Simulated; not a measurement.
# The substitutional impurity Ga_Sn in SnO2 (P4_2/mnm) at charge +1

Aim: the structure, spin and electronic states of Ga_Sn in SnO2 (P4_2/mnm) with charge +1. The model is a cell of 72 host atoms with 1 Sn taken out and 1 Ga put in.

Program: an electronic-structure code. Level of theory: plane-wave PAW DFT, r2SCAN; relaxation and single points of a defect supercell at fixed charge in a uniform background. Results are calculated unless marked as measured.

**1. Starting point**

The cell holds 72 atoms: 23 Sn, 48 O and 1 Ga. Cell: a = 9.516 Å, b = 9.516 Å, c = 9.602 Å, α = 90.0°, β = 90.0°, γ = 90.0°. It derives from SnO2 (space group P4_2/mnm). Nearest the centre at fractional (0.500, 0.500, 0.667): Ga68 at 0.00 Å, O71 at 2.06 Å, O18 at 2.06 Å, O28 at 2.07 Å, O45 at 2.07 Å, O34 at 2.07 Å, O51 at 2.07 Å, Sn62 at 3.20 Å. The cell carries charge +1.

Structure file:

```xyz
72
Lattice="9.5155 0.0000 0.0000 0.0000 9.5155 0.0000 0.0000 0.0000 9.6020" Properties=species:S:1:pos:R:3 pbc="T T T"
Sn    2.3789    2.3789    1.6003
Sn    0.0000    0.0000    0.0000
O     0.9233    3.8345    1.6003
O     3.8345    0.9233    1.6003
O     1.4556    1.4556    0.0000
O     3.3022    3.3022    0.0000
Sn    2.3789    2.3789    4.8010
Sn    0.0000    0.0000    3.2007
O     0.9233    3.8345    4.8010
O     3.8345    0.9233    4.8010
O     1.4556    1.4556    3.2007
O     3.3022    3.3022    3.2007
Sn    2.3789    2.3789    8.0017
Sn    0.0000    0.0000    6.4014
O     0.9233    3.8345    8.0017
O     3.8345    0.9233    8.0017
O     1.4556    1.4556    6.4014
O     3.3022    3.3022    6.4014
Sn    2.3789    7.1366    1.6003
Sn    0.0000    4.7578    0.0000
O     0.9233    8.5922    1.6003
O     3.8345    5.6810    1.6003
O     1.4556    6.2134    0.0000
O     3.3022    8.0599    0.0000
Sn    2.3789    7.1366    4.8010
Sn    0.0000    4.7578    3.2007
O     0.9233    8.5922    4.8010
O     3.8345    5.6810    4.8010
O     1.4556    6.2134    3.2007
O     3.3022    8.0599    3.2007
Sn    2.3789    7.1366    8.0017
Sn    0.0000    4.7578    6.4014
O     0.9233    8.5922    8.0017
O     3.8345    5.6810    8.0017
O     1.4556    6.2134    6.4014
O     3.3022    8.0599    6.4014
Sn    7.1366    2.3789    1.6003
Sn    4.7578    0.0000    0.0000
O     5.6810    3.8345    1.6003
O     8.5922    0.9233    1.6003
O     6.2134    1.4556    0.0000
O     8.0599    3.3022    0.0000
Sn    7.1366    2.3789    4.8010
Sn    4.7578    0.0000    3.2007
O     5.6810    3.8345    4.8010
O     8.5922    0.9233    4.8010
O     6.2134    1.4556    3.2007
O     8.0599    3.3022    3.2007
Sn    7.1366    2.3789    8.0017
Sn    4.7578    0.0000    6.4014
O     5.6810    3.8345    8.0017
O     8.5922    0.9233    8.0017
O     6.2134    1.4556    6.4014
O     8.0599    3.3022    6.4014
Sn    7.1366    7.1366    1.6003
Sn    4.7578    4.7578    0.0000
O     5.6810    8.5922    1.6003
O     8.5922    5.6810    1.6003
O     6.2134    6.2134    0.0000
O     8.0599    8.0599    0.0000
Sn    7.1366    7.1366    4.8010
Sn    4.7578    4.7578    3.2007
O     5.6810    8.5922    4.8010
O     8.5922    5.6810    4.8010
O     6.2134    6.2134    3.2007
O     8.0599    8.0599    3.2007
Sn    7.1366    7.1366    8.0017
Ga    4.7578    4.7578    6.4014
O     5.6810    8.5922    8.0017
O     8.5922    5.6810    8.0017
O     6.2134    6.2134    6.4014
O     8.0599    8.0599    6.4014
```

Screening for the image-charge correction: ε∞ = (4.60, 4.60, 4.91), ε0 = (13.48, 13.48, 10.42), from a response run on this crystal (DFPT, PBEsol) at that run's own cell.

The cell's shortest repeat is 9.5 Å.

**2. Relaxation, r2SCAN**

Each atom starts 0.05 Å or so off its site in a random direction: a symmetric start keeps its symmetry, and would miss off-centre moves and Jahn–Teller distortions. Forces are taken at one point at (¼, ¼, ¼). The cell holds 1 electron fewer than the neutral one, with a uniform background that keeps it neutral on the whole.

qp1.relax/input.yaml

```yaml
crystal:
  lattice:
    - [4.75775154, 0.0, 0.0]
    - [0.0, 4.75775154, 0.0]
    - [0.0, 0.0, 3.20068146]
  atoms:
    - { symbol: Sn, position: [0.5, 0.5, 0.5] }
    - { symbol: Sn, position: [0.0, 0.0, 0.0] }
    - { symbol: O, position: [0.19405723, 0.80594277, 0.5] }
    - { symbol: O, position: [0.80594277, 0.19405723, 0.5] }
    - { symbol: O, position: [0.30594277, 0.30594277, 0.0] }
    - { symbol: O, position: [0.69405723, 0.69405723, 0.0] }
  supercell: [2, 2, 3]
  defects: [{ substitution: { at: 67, symbol: Ga } }]
total_charge: 1
basis:
  ecutwfc: 500
  xc_grid: 2
hamiltonian:
  xc: r2scan
  pseudopotentials: { kind: paw, paw: { folder: soft_1 } }
kpoints:
  mp_grid: { grid: [1, 1, 1], shift: [0.25, 0.25, 0.25] }
scf:
  occupations: { method: fixed }
  max_iter: 80
output:
  forces: true
  charged_corrections: { epsilon: [4.6, 4.6, 4.91], static_epsilon: [13.48, 13.48, 10.42] }
relax:
  f_tol: 0.02
  max_steps: 80
  random_displacement: { amplitude: 0.05, seed: 8778 }
checkpoint:
  write: "../qp1.relax.run"
  compress: false
  write_wavefunctions: true
  write_every: 100000
```

Started as:

```
$ dft run input.yaml --threads 8 --pin off --max-ram 15073MiB --backend cpu --events-out ev --progress --plain --runs-dir out
```

Numbers of over 12 decimals in the logs are rounded to 6 here.

Log:

```text
[... repeated set-up lines and file paths are left out, and long positions are rounded to six places ...]
Engine: dft, aarch64-unknown-linux-gnu
Pseudopotentials: kind: paw
Pseudopotential: Sn, paw, valence charge 14, recommended cutoff 500 eV (meta_gga), soft_1/Sn.paw
Pseudopotential: O, paw, valence charge 6, recommended cutoff 500 eV (meta_gga), soft_1/O.paw
Pseudopotential: Ga, paw, valence charge 13, recommended cutoff 500 eV (meta_gga), soft_1/Ga.paw
Functional definition: r2SCAN
  parameter k0 = 0.174
  parameter k1 = 0.065
  parameter a1 = 4.9479
  exchange = r2scan_x(k0 = k0, k1 = k1, a1 = a1)
  correlation = r2scan_c
Crystal: 72 atoms, lattice volume = 869.415 Å³
Basis set: ecut = 500 eV, 22119 PW (Γ), exchange–correlation on 144×144×144 points (8 copies of the dense FFT grid, shifted against one another)
Bands: 383, of which v1, the nominal top of the filled ones, is band 311 counted from 1 (310 counted from 0)
Symmetry: 1 space group operations
k-points: 1
Non-local potential: Sn, projectors of the file, l = 0: 2, l = 1: 2, l = 2: 2, l = 3: 1
Non-local potential: O, projectors of the file, l = 0: 2, l = 1: 2, l = 2: 1
Non-local potential: Ga, projectors of the file, l = 0: 2, l = 1: 2, l = 2: 3, l = 3: 1
PAW form: soft (Blöchl's): semilocal exchange-correlation on the pseudo side does not see the compensation charge
PAW frozen core: Sn, regenerated for the run's functional (the file was generated under x = pbe(κ = 0.804, μ = 0.219515), c = pbe(β = 0.066725))
PAW frozen core: O, regenerated for the run's functional (the file was generated under x = pbe(κ = 0.804, μ = 0.219515), c = pbe(β = 0.066725))
PAW frozen core: Ga, regenerated for the run's functional (the file was generated under x = pbe(κ = 0.804, μ = 0.219515), c = pbe(β = 0.066725))
PAW one-centre angular grid: Sn, 590 points (default); XC on 160 Gauss nodes
PAW one-centre angular grid: O, 302 points (default); XC on 160 Gauss nodes
PAW one-centre angular grid: Ga, 590 points (default); XC on 160 Gauss nodes
Initial density: superposition of atomic densities (chi_scale 0.1, normalization cell, long waves kept (reshape's long-wave potential 0.06 eV rms))
Initial wavefunctions: pseudopotential atomic-orbital guess
Functional: x = r2scan, c = r2scan; τ floored in thin density (d = 2e-4 eV/Å³)
SCF iter   1: F=—  HF=-169991.582460 eV  |F-HF|=—  |Δ(HF+E_count)|=         —  Δρ=8.65e-2  dr2=5.12e1  dr2_τ=5.90e0  ethr=3.10e-3  ⟨swp⟩=4.0  Hψ=1230  notcnv=0  defer=70
preconditioner: auto → Resta (q_TF=auto, 2.580 Å⁻¹)  ε∞=3.2  [insulator: Δε(μ)=0.193 eV  Ē_g=20.966 eV  n_scr=250 (ndim 8)  ℏωp=31.4 eV  f_vac=0.000  ε∞_Penn≈3.2]
SCF iter   2: F=—  HF=-169986.693213 eV  |F-HF|=—  |Δ(HF+E_count)|=    4.89e0  Δρ=4.54e-2  dr2=1.23e1  dr2_τ=1.10e0  ethr=3.10e-3  ⟨swp⟩=2.0  Hψ=614  notcnv=0  defer=67
SCF iter   3: F=—  HF=-169988.507395 eV  |F-HF|=—  |Δ(HF+E_count)|=    1.81e0  Δρ=4.81e-2  dr2=2.52e1  dr2_τ=1.43e0  ethr=1.98e-3  ⟨swp⟩=4.0  Hψ=474  notcnv=0  defer=69
SCF iter   4: F=—  HF=-169987.898974 eV  |F-HF|=—  |Δ(HF+E_count)|=   6.08e-1  Δρ=2.58e-2  dr2=7.20e0  dr2_τ=3.81e-1  ethr=1.98e-3  ⟨swp⟩=2.0  Hψ=612  notcnv=0  defer=70
SCF iter   5: F=—  HF=-169987.791443 eV  |F-HF|=—  |Δ(HF+E_count)|=   1.08e-1  Δρ=1.84e-2  dr2=3.99e0  dr2_τ=2.31e-1  ethr=1.16e-3  ⟨swp⟩=2.0  Hψ=432  notcnv=0  defer=70
SCF iter   6: F=—  HF=-169987.376892 eV  |F-HF|=—  |Δ(HF+E_count)|=   4.15e-1  Δρ=1.04e-2  dr2=1.38e0  dr2_τ=3.82e-2  ethr=6.42e-4  ⟨swp⟩=2.0  Hψ=318  notcnv=0  defer=70
SCF iter   7: F=—  HF=-169987.256953 eV  |F-HF|=—  |Δ(HF+E_count)|=   1.20e-1  Δρ=7.18e-3  dr2=6.73e-1  dr2_τ=2.39e-2  ethr=2.23e-4  ⟨swp⟩=2.0  Hψ=418  notcnv=0  defer=70
SCF iter   8: F=—  HF=-169987.213222 eV  |F-HF|=—  |Δ(HF+E_count)|=   4.37e-2  Δρ=4.60e-3  dr2=2.63e-1  dr2_τ=9.78e-3  ethr=1.08e-4  ⟨swp⟩=2.0  Hψ=336  notcnv=0  defer=70
SCF iter   9: F=—  HF=-169987.211449 eV  |F-HF|=—  |Δ(HF+E_count)|=   1.77e-3  Δρ=4.72e-3  dr2=2.65e-1  dr2_τ=1.09e-2  ethr=4.22e-5  ⟨swp⟩=2.0  Hψ=396  notcnv=0  defer=70
SCF iter  10: F=—  HF=-169987.197173 eV  |F-HF|=—  |Δ(HF+E_count)|=   1.43e-2  Δρ=1.34e-3  dr2=1.85e-2  dr2_τ=9.52e-4  ethr=4.22e-5  ⟨swp⟩=2.0  Hψ=319  notcnv=0  defer=70
SCF iter  11: F=—  HF=-169987.196021 eV  |F-HF|=—  |Δ(HF+E_count)|=   1.15e-3  Δρ=7.61e-4  dr2=8.04e-3  dr2_τ=2.91e-4  ethr=2.97e-6  ⟨swp⟩=2.0  Hψ=394  notcnv=0  defer=70
SCF iter  12: F=—  HF=-169987.196775 eV  |F-HF|=—  |Δ(HF+E_count)|=   7.54e-4  Δρ=4.60e-4  dr2=2.34e-3  dr2_τ=1.01e-4  ethr=1.29e-6  ⟨swp⟩=2.0  Hψ=386  notcnv=0  defer=67
SCF iter  13: F=—  HF=-169987.196673 eV  |F-HF|=—  |Δ(HF+E_count)|=   1.02e-4  Δρ=1.13e-4  dr2=1.16e-4  dr2_τ=8.88e-6  ethr=3.76e-7  ⟨swp⟩=1.0  Hψ=316  notcnv=0  defer=67
SCF iter  14: F=—  HF=-169987.196682 eV  |F-HF|=—  |Δ(HF+E_count)|=   8.43e-6  Δρ=8.35e-5  dr2=8.24e-5  dr2_τ=5.29e-6  ethr=1.86e-8  ⟨swp⟩=2.0  Hψ=436  notcnv=0  defer=67
SCF iter  15: F=—  HF=-169987.196681 eV  |F-HF|=—  |Δ(HF+E_count)|=   5.26e-7  Δρ=3.98e-5  dr2=1.96e-5  dr2_τ=1.30e-6  ethr=1.33e-8  ⟨swp⟩=2.0  Hψ=327  notcnv=0  defer=67
SCF iter  16: F=-169987.196680 eV  HF=-169987.196681 eV  |F-HF|=1.11e-6  |Δ(HF+E_count)|=   2.12e-7  Δρ=1.43e-5  dr2=2.31e-6  dr2_τ=8.45e-8  ethr=1.61e-9  ⟨swp⟩=3.0  Hψ=871  notcnv=0
SCF 1 converged in 16 iterations: F = -169987.196680 eV  dr2 = 2.31e-6
  greatest PAW one-centre occupation: 0.996 electrons in one spin orbital (limit 2), on the Ga atom at site 67 (counted from 0), in its partial waves of l = 2
relax step   1: F+E_penalty+E_count = -169987.19667980 eV  Δ(F+E_penalty+E_count) = +0.000e0 eV  max|allowed force component| = 2.074e0 eV/Å  Δτ_max = 0.0000 Å  (16 SCF iters, dr2 threshold 1.00e-5 eV, accepted)
[... the SCF cycles and remarks between the steps are left out from here to the last step ...]
relax step   2: F+E_penalty+E_count = -169988.67563879 eV  Δ(F+E_penalty+E_count) = -1.479e0 eV  max|allowed force component| = 7.780e-1 eV/Å  Δτ_max = 0.0761 Å  (9 SCF iters, dr2 threshold 1.00e-4 eV, accepted)
relax step   3: F+E_penalty+E_count = -169988.98908944 eV  Δ(F+E_penalty+E_count) = -3.135e-1 eV  max|allowed force component| = 6.356e-2 eV/Å  Δτ_max = 0.0620 Å  (9 SCF iters, dr2 threshold 3.78e-5 eV, accepted)
SCF iter   1: F=—  HF=-169988.988144 eV  |F-HF|=—  |Δ(HF+E_count)|=         —  Δρ=8.14e-4  dr2=3.00e-3  dr2_τ=2.87e-2  ethr=8.90e-6  ⟨swp⟩=5.0  Hψ=738  notcnv=0  defer=70
SCF iter   2: F=—  HF=-169988.990550 eV  |F-HF|=—  |Δ(HF+E_count)|=   2.41e-3  Δρ=5.25e-4  dr2=2.50e-3  dr2_τ=1.43e-4  ethr=4.82e-7  ⟨swp⟩=2.0  Hψ=726  notcnv=0  defer=70
SCF iter   3: F=—  HF=-169988.990771 eV  |F-HF|=—  |Δ(HF+E_count)|=   2.21e-4  Δρ=6.08e-4  dr2=4.81e-3  dr2_τ=2.42e-4  ethr=4.02e-7  ⟨swp⟩=2.0  Hψ=486  notcnv=0  defer=69
SCF iter   4: F=—  HF=-169988.990473 eV  |F-HF|=—  |Δ(HF+E_count)|=   2.98e-4  Δρ=1.19e-4  dr2=1.36e-4  dr2_τ=1.14e-5  ethr=4.02e-7  ⟨swp⟩=2.0  Hψ=409  notcnv=0  defer=67
SCF iter   5: F=—  HF=-169988.990493 eV  |F-HF|=—  |Δ(HF+E_count)|=   1.97e-5  Δρ=9.40e-5  dr2=9.76e-5  dr2_τ=7.41e-6  ethr=2.18e-8  ⟨swp⟩=2.0  Hψ=483  notcnv=0  defer=67
SCF iter   6: F=—  HF=-169988.991558 eV  |F-HF|=—  |Δ(HF+E_count)|=   1.07e-3  Δρ=3.79e-5  dr2=1.47e-5  dr2_τ=1.27e-6  ethr=1.57e-8  ⟨swp⟩=2.0  Hψ=436  notcnv=0  defer=67
SCF iter   7: F=—  HF=-169988.991557 eV  |F-HF|=—  |Δ(HF+E_count)|=   8.60e-7  Δρ=1.59e-5  dr2=2.33e-6  dr2_τ=2.26e-7  ethr=2.36e-9  ⟨swp⟩=2.0  Hψ=438  notcnv=0  defer=67
SCF iter   8: F=—  HF=-169988.991557 eV  |F-HF|=—  |Δ(HF+E_count)|=   2.84e-8  Δρ=8.38e-6  dr2=5.81e-7  dr2_τ=6.18e-8  ethr=3.74e-10  ⟨swp⟩=2.0  Hψ=458  notcnv=0  defer=67
SCF iter   9: F=—  HF=-169988.991558 eV  |F-HF|=—  |Δ(HF+E_count)|=   1.66e-7  Δρ=5.07e-6  dr2=1.84e-7  dr2_τ=2.04e-8  ethr=9.34e-11  ⟨swp⟩=2.0  Hψ=468  notcnv=0  defer=67
SCF iter  10: F=-169988.991558 eV  HF=-169988.991558 eV  |F-HF|=1.59e-8  |Δ(HF+E_count)|=   9.49e-8  Δρ=2.78e-6  dr2=6.06e-8  dr2_τ=7.93e-9  ethr=1.61e-11  ⟨swp⟩=4.0  Hψ=1152  notcnv=0
SCF 4 converged in 10 iterations: F = -169988.991558 eV  dr2 = 6.06e-8
relax step   4: F+E_penalty+E_count = -169988.99155768 eV  Δ(F+E_penalty+E_count) = -2.468e-3 eV  max|allowed force component| = 1.019e-2 eV/Å  Δτ_max = 0.0117 Å  (10 SCF iters, accepted)
NSCF: frozen V_eff on 1 k-points
the band table was solved once a step of the walk had ended and its energy, with any forces and stress, was formed, with the checks that follow a solve (1670 applications of the Hamiltonian). They found nothing against the state; [...]
iter 1 solved again at ethr=9.79e-12 eV; its pass at ethr=3.10e-3 eV (dr2=6.09e-8 eV) is discarded
SCF iter   1: F=—  HF=-169988.991558 eV  |F-HF|=—  |Δ(HF+E_count)|=         —  Δρ=2.78e-6  dr2=6.06e-8  dr2_τ=7.92e-9  ethr=9.79e-12  ⟨swp⟩=1.0  Hψ=1065  notcnv=0
SCF iter   2: F=-169988.991558 eV  HF=-169988.991558 eV  |F-HF|=4.40e-8  |Δ(HF+E_count)|=   1.69e-8  Δρ=2.60e-6  dr2=6.58e-8  dr2_τ=5.78e-9  ethr=9.75e-12  ⟨swp⟩=4.0  Hψ=981  notcnv=0
SCF 5 converged in 2 iterations: F = -169988.991558 eV  dr2 = 6.58e-8
NSCF: frozen V_eff on 1 k-points
the band table was solved once a step of the walk had ended and its energy, with any forces and stress, was formed, with the checks that follow a solve (1210 applications of the Hamiltonian). They found nothing against the state; [...]
SCF converged after 2 iterations
Free energy (F): -169988.991558 eV
Harris-Foulkes:  -169988.991558 eV  (|F-HF|=4.40e-8)
Internal energy: -169988.991558 eV  (E = F + TS)
E sigma→0 (E₀):  -169988.991558 eV
Fermi energy:    8.313520 eV
--- Per-component energies (eV) ---
  E_band       = -1979.049218
  E_kinetic    = 12165.018685
  E_local      = -38754.422362  (includes V_loc(G=0)·N_el)
  E_nonlocal   = 5742.463771
  E_hartree    = 17871.335136
  E_xc         = -6079.467310
  E_vxc        = -6859.464935  (∫ρ·V_xc dr)
  E_paw        = -111135.595526  (= ΣΔE_a)
  E_vpaw       = -10445.810512  (= ΣTr[D̂ρ^β])
  E_aug_tail   = 0.014618  (compensation charges beyond the density's cutoff)
  E_vtau       = 430.481357  (kinetic-family band-sum trace: ∫τ·v_τ [+ j·A + Jᵃ·Aᵃ] dr)
  E_ewald      = -49813.064718
  E_core_change = 14.726148  (= ΣΔE_core)
  E_smearing   = -0.000000  (= −TS)
  E_closure    = -0.000000  (closes the sum)
  E_deformation_potential = 17.496895  (in the stress; not in F)
  Σ components = -169988.991558   (vs F -169988.991558, Δ=0.00e0)
--- Forces (eV/Å), atoms counted from 1 ---
  atom   1  Sn    -0.00239017     0.00078509     0.00249609
  atom   2  Sn     0.00362870     0.00233278    -0.00251214
  [... 15 atoms left out ...]
  atom  18  O      0.00663255     0.00482887     0.00347917
  [... 9 atoms left out ...]
  atom  28  O     -0.00476874     0.00414826     0.00209372
  [... 5 atoms left out ...]
  atom  34  O     -0.00269420     0.00489411    -0.00102915
  [... 10 atoms left out ...]
  atom  45  O      0.00205128    -0.00118545     0.00151664
  [... 5 atoms left out ...]
  atom  51  O      0.00571196    -0.00391441    -0.00367163
  [... 1 atom left out ...]
  atom  53  O     -0.00128525     0.00359055     0.00045839
  [... 2 atoms left out ...]
  atom  56  Sn     0.00281012     0.00627935     0.00511030
  [... 5 atoms left out ...]
  atom  62  Sn    -0.00647218    -0.01012453    -0.00516725
  [... 5 atoms left out ...]
  atom  68  Ga     0.00194638    -0.00309760    -0.00007104
  [... 2 atoms left out ...]
  atom  71  O     -0.00618529    -0.00478059    -0.00251350
  [... 1 atom left out ...]
  max |Σ_I F_I| component: 9.54e-4 eV/Å
--- Charged-cell corrections in eV (Makov–Payne, q = +1.000 e, ε = [13.480, 13.480, 10.420]) ---
  F (periodic)     = -169988.991558  (uncorrected; the corrections below are reported, never added to it)
  E_corr1          = +0.171879  (monopole, q²α_M/2ε̄L, of the cell on which ε is isotropic)
  F Makov-Payne    = -169988.819678  (F + E_corr1; no measured alignment; for a localised charge, not one spread in a band: unchecked)
  no potential alignment in this run, which stands beside a crystal: run the host's input off dft write-host-input, and read the two finished runs by dft place-levels (neither reads a slab, a wire or a sheet, whose cell leaves a vacuum)
--- Band table (eV) ---
  k-point 0: bands = ["-12.8997", "-12.8777", "-12.7899", "-12.7879", [... 375 left out ...] "20.6936", "20.6973", "20.7452", "20.8126"]
--- Relaxed structure (4 steps of the walk, 4 accepted, 0 SCFs on fresh bases) ---
  F+E_penalty+E_count = -169988.99155768 eV   max|allowed force component| = 1.019e-2 eV/Å
  atoms:
    - { symbol: Sn, position: [0.249052, 0.249790, 0.167079] }
    - { symbol: Sn, position: [-0.000329, 0.000451, -0.000284] }
    [... 15 atoms left out ...]
    - { symbol: O, position: [0.350675, 0.351469, 0.667070] }
    [... 9 atoms left out ...]
    - { symbol: O, position: [0.404353, 0.595661, 0.505904] }
    [... 5 atoms left out ...]
    - { symbol: O, position: [0.404472, 0.595812, 0.828176] }
    [... 10 atoms left out ...]
    - { symbol: O, position: [0.594910, 0.405052, 0.505923] }
    [... 5 atoms left out ...]
    - { symbol: O, position: [0.595048, 0.405240, 0.828191] }
    [... 1 atom left out ...]
    - { symbol: O, position: [0.653727, 0.151550, 0.667027] }
    [... 2 atoms left out ...]
    - { symbol: Sn, position: [0.499770, 0.500516, -0.003239] }
    [... 5 atoms left out ...]
    - { symbol: Sn, position: [0.499679, 0.500420, 0.337334] }
    [... 5 atoms left out ...]
    - { symbol: Ga, position: [0.499668, 0.500480, 0.667047] }
    [... 2 atoms left out ...]
    - { symbol: O, position: [0.648712, 0.649440, 0.667011] }
    [... 1 atom left out ...]
```

It took 87 s on 8 threads of Arm Neoverse V2, shared host; peak memory 2.8 GiB.

Relaxation path:

| step | energy less that of the first step (eV) | largest force component (eV/Å) |
| --- | --- | --- |
| 1 | 0.0000 | 2.0737 |
| 2 | -1.4790 | 0.7780 |
| 3 | -1.7924 | 0.0636 |
| 4 | -1.7949 | 0.0102 |

The atoms that moved most (Å, from the sites as typed, ahead of the random displacement, the mean shift of all atoms taken out):

| atom | dx | dy | dz | length |
| --- | --- | --- | --- | --- |
| O45 | -0.017 | 0.015 | 0.053 | 0.058 |
| O28 | 0.016 | -0.017 | 0.053 | 0.058 |
| O34 | 0.017 | -0.016 | -0.053 | 0.058 |
| O51 | -0.016 | 0.017 | -0.053 | 0.058 |
| O71 | -0.038 | -0.038 | 0.000 | 0.054 |
| O18 | 0.037 | 0.038 | 0.000 | 0.053 |
| Sn67 | -0.023 | -0.023 | -0.013 | 0.036 |
| Sn7 | 0.023 | 0.023 | 0.013 | 0.035 |

The largest force component ends at 0.0102 eV/Å, within the tolerance of 0.02 eV/Å. The energy fell by 1.79 eV, counted from the randomly displaced start.

Neighbours of Ga68 at the end:

| atom | distance (Å) |
| --- | --- |
| O71 | 2.005 |
| O18 | 2.005 |
| O28 | 2.009 |
| O34 | 2.009 |
| O51 | 2.010 |
| O45 | 2.010 |
| Sn62 | 3.166 |
| Sn56 | 3.166 |

(Continued in part 2 of 2.)

[Logs are printed without paths, hosts, clocks, repeated set-up lines and the standing remarks that a program may print on its own settings, such as how far it seeks lower states.]

[Hosts, paths, dates, database ids (printed as entryN), source tags and the programs' standing remarks are cut or masked in the printed files.]

[A defect's name tells the site on which it was built; relaxed atoms can leave that site.]

[For some hosts the program warned that the k-mesh of the response run may be too coarse for force constants and the static dielectric constant; such warnings are not shown here.]
